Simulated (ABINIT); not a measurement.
An input for ABINIT 10.8.3 (MgTe (F-43m)):

```
acell 3*1.0 Angstrom
rprim 
  0.000000000000 3.231998823900 3.231998823900
  3.231998823900 0.000000000000 3.231998823900
  3.231998823900 3.231998823900 0.000000000000
ntypat 2
znucl 12 52
natom 2
typat 1 2
xred 
  0.000000000000 0.000000000000 0.000000000000
  0.750000000000 0.750000000000 0.750000000000
pp_dirpath "pseudos"
pseudos "Mg.upf, Te.upf"
ecut 39
ngkpt 4 4 4
nshiftk 1
shiftk 0 0 0
kptopt 1
chksymbreak 0
istwfk *1
occopt 1
irdwfk 1
optdriver 4
nband 44
gwcalctyp 28
ecutsigx 39
symsigma 0
nkptgw 8
kptgw 
  0.0000000000 0.0000000000 0.0000000000
  0.2500000000 0.0000000000 0.0000000000
  0.5000000000 0.0000000000 0.0000000000
  0.2500000000 0.2500000000 0.0000000000
  0.5000000000 0.2500000000 0.0000000000
  -0.2500000000 0.2500000000 0.0000000000
  0.5000000000 0.5000000000 0.0000000000
  -0.2500000000 0.5000000000 0.2500000000
bdgw 
  15 24
  15 24
  15 24
  15 24
  15 24
  15 24
  15 24
  15 24
ecuteps 3.2
irdscr 1
ppmodel 1
rhoqpmix 0.3
indata_prefix "in"
outdata_prefix "out"
tmpdata_prefix "tmp"
```

```sh
OMP_NUM_THREADS=1 mpirun -n 4 abinit run.abi > log
```

Question: How long will it take on 4 MPI ranks of Arm Neoverse V1, shared host, and how much memory?

It took 80 s; on shared hardware allow 40 s to 2.7 min. Peak host memory was 1.5 GiB.

[Paths, hosts, dates, memory and timing lines, banners, echoed tables and standing remarks are left out of the program output.]

[Logs are printed without paths, hosts, clocks, repeated set-up lines and the standing remarks that a program may print on its own settings, such as how far it seeks lower states.]

[Runs of the session that timed out or met a known fault of the program may be left out.]

[Hosts, paths, dates, database ids (printed as entryN), source tags and the programs' standing remarks are cut or masked in the printed files.]

[G0W0 gaps are taken among the corrected bands and points alone; a level outside them can change the order at an edge.]

[Where the unnamed code stands beside ABINIT at settings called matched, ABINIT's density can come from a denser mesh and the files from another edition; pairs whose starting gaps differed by over 0.03 eV were left out, so agreement reads better than it is.]
